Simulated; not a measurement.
# Lattice dynamics of CsI (Pm-3m), part 2 of 2

Aim: the phonons of CsI (Pm-3m) at a cell relaxed beforehand at this level.

DFT PBEsol, scalar-relativistic, plane waves, PAW.

So far: The structure; The dispersion.

**2. The dispersion (continued)**

Tetrahedra on a 14×14×14 mesh, mean over bins of 1 cm-1. Interpolated from a 2×2×2 q mesh. Table of phonon density of states by wavenumber; read off at these points:

```
wavenumber (cm⁻¹)  phonon density of states (1/cm⁻¹/cell)
              0.5                                  1.0e-5
              3.5                                  2.4e-4
              6.5                                  9.2e-4
              9.5                                 0.00303
             12.5                                 0.00567
             15.5                                 0.00957
             18.5                                  0.0141
             21.5                                  0.0209
             24.5                                  0.0295
             27.5                                  0.0416
             30.5                                  0.0572
             33.5                                  0.0825
             36.5                                   0.160
             39.5                                   0.135
             42.5                                   0.148
             44.5                                   0.169
             47.5                                   0.205
             50.5                                   0.123
             53.5                                   0.135
             54.5                                   0.141
             56.5                                  0.0896
             59.5                                   0.138
             62.5                                   0.204
             65.5                                   0.220
             68.5                                  0.0397
             71.5                                  0.0273
             74.5                                  0.0209
             77.5                                  0.0167
             80.5                                  0.0126
             83.5                                 0.00864
             86.5                                  4.6e-4
```

The partial phonon density of states has structure finer than the step of the table below, so its rows give means over 5 cm⁻¹, whole bins alone (the curve runs from -10 to 99.1 cm⁻¹). Peaks (cm⁻¹: height): Cs 38.7: 0.0986, 63.4: 0.0717; I 46.9: 0.0978, 63.4: 0.110.

Phonopy on the run's constants, 13x13x13 mesh, Gaussian sigma 2.0 cm-1. Interpolated from a 2×2×2 q mesh. The partial phonon density of states by wavenumber; means over each step; values in 1/cm⁻¹/cell:

```
wavenumber (cm⁻¹)       Cs        I
               -5   1.4e-5   1.3e-5
                0   1.2e-4   1.1e-4
                5   4.9e-4   4.7e-4
               10  0.00202  0.00188
               15  0.00510  0.00462
               20  0.00973  0.00839
               25   0.0181   0.0145
               30   0.0342   0.0233
               35   0.0748   0.0330
               40   0.0954   0.0522
               45   0.0821   0.0899
               50   0.0688   0.0820
               55   0.0537   0.0664
               60   0.0550   0.0885
               65   0.0605   0.0898
               70   0.0204   0.0244
               75   0.0100   0.0105
               80  0.00649  0.00677
               85  0.00286  0.00298
               90   2.3e-4   2.4e-4
               95   4.0e-7   4.0e-7
```

Second derivatives of the energy by pair, one row for each kind of neighbour of each atom listed. Each entry sums the pair over the periodic images of the supercell that the q mesh stands for, and in a polar crystal it holds the long-range dipole part too. Force constants by pair, by row:

```
atom  neighbour  distance (Å)  third of the trace (eV/Å²)  along the pair's line (eV/Å²)
 Cs1     itself             0                        1.15                              –
 Cs1          I         3.903                     -0.1015                         -0.266
 Cs1         Cs         4.507                     -0.0482                         -0.434
 Cs1         Cs         6.374                      -0.029                        -0.0973
  I2     itself             0                       1.271                              –
  I2         Cs         3.903                     -0.1015                         -0.266
  I2          I         4.507                     -0.0961                        -0.4291
  I2          I         6.374                     -0.0209                        -0.0565
```

Harmonic thermodynamic functions per atom, from the density of states. Interpolated from a 2×2×2 q mesh. Thermodynamic functions, by row:

```
T (K)  F_vib (meV/atom)  S (J/mol-atom/K)  C_V (J/mol-atom/K)
    0              9.19                 0                   0
   50              5.14             19.35               20.97
  100             -9.35             35.08               23.85
  200            -55.41             51.95               24.66
  300            -114.8             61.98               24.81
  400            -182.9             69.13               24.87
  500            -257.6             74.68               24.89
  600            -337.4             79.22               24.91
  700            -421.5             83.06               24.92
  800            -509.4             86.39               24.92
  900            -600.5             89.33               24.93
 1000            -694.4             91.95               24.93
```

Harmonic mean-square displacement, third of the trace. Interpolated from a 2×2×2 q mesh. Mean square displacements, by row:

```
T (K)  Cs1 U_eq (Å²)  I2 U_eq (Å²)
    0        0.00296       0.00284
  100        0.01151       0.01038
  300        0.03372       0.03029
  600        0.06729       0.06041
```

Symmetry leaves 4 wavevectors to solve. The lowest mode among them, the acoustic zeros apart, lies at q = (0, -0.5, -0.5) and is real, 35.7 cm⁻¹.

**3. Summary of results**

| Item | Value |
| --- | --- |
| space group (within 0.01 Å) | Pm-3m |
| volume per atom | 45.8 Å³ |
| gap on the k-mesh | 3.85 eV |
| highest optical mode at the zone centre (no LO-TO term) | 58.3 cm⁻¹ |
| top of the zone-centre spectrum with the field | 86.8 cm⁻¹ |
| lowest optical zone-centre mode | 58.3 cm⁻¹ |
| mean high-frequency dielectric constant | 3.50 |
| mean static dielectric constant | 7.76 |
| largest Born charge (third of the trace) | 1.32 e |
| lowest mode on the q mesh (acoustic modes at Γ apart) | 35.7 cm⁻¹ |
| highest frequency on the path or at a solved wavevector | 86.8 cm⁻¹ |
| zero-point energy per atom | 9.19 meV |
| heat capacity at 300 K | 24.8 J/(mol atoms K) |
| vibrational entropy at 300 K | 62.0 J/(mol atoms K) |
| Debye temperature (second moment) | 95 K |
| imaginary modes on the 2×2×2 q mesh | none |

What this shows: The structure is a minimum as far as tested: no mode is imaginary at the 4 irreducible wavevectors of the 2×2×2 mesh, and the softest away from the acoustic zeros lies at 36 cm⁻¹. Without the field, the optical modes at Γ form one degenerate level at 58 cm⁻¹. With the macroscopic field of the longitudinal modes the top of the zone-centre spectrum lies at 87 cm⁻¹, against 58 cm⁻¹ without it. Lattice motion raises the mean dielectric constant from 3.498 to 7.756. The strongest infrared line is at 58 cm⁻¹. No mode is Raman active to first order. Spin-orbit coupling is left out, which can matter for the heavy elements here. These are harmonic frequencies at zero temperature: anharmonic shifts, linewidths and thermal expansion are left out.

Cost of the run (DFPT phonons and Raman tensors, PBEsol, CsI, 2 atoms, k-mesh 6×6×6, cutoff 420 eV, q-mesh 2×2×2): 1.9 min of wall time on 4 threads of Intel Xeon 6975P-C (Granite Rapids), shared host.

[Logs are printed without paths, hosts, clocks, repeated set-up lines and the standing remarks that a program may print on its own settings, such as how far it seeks lower states.]

[Hosts, paths, dates, database ids (printed as entryN), source tags and the programs' standing remarks are cut or masked in the printed files.]
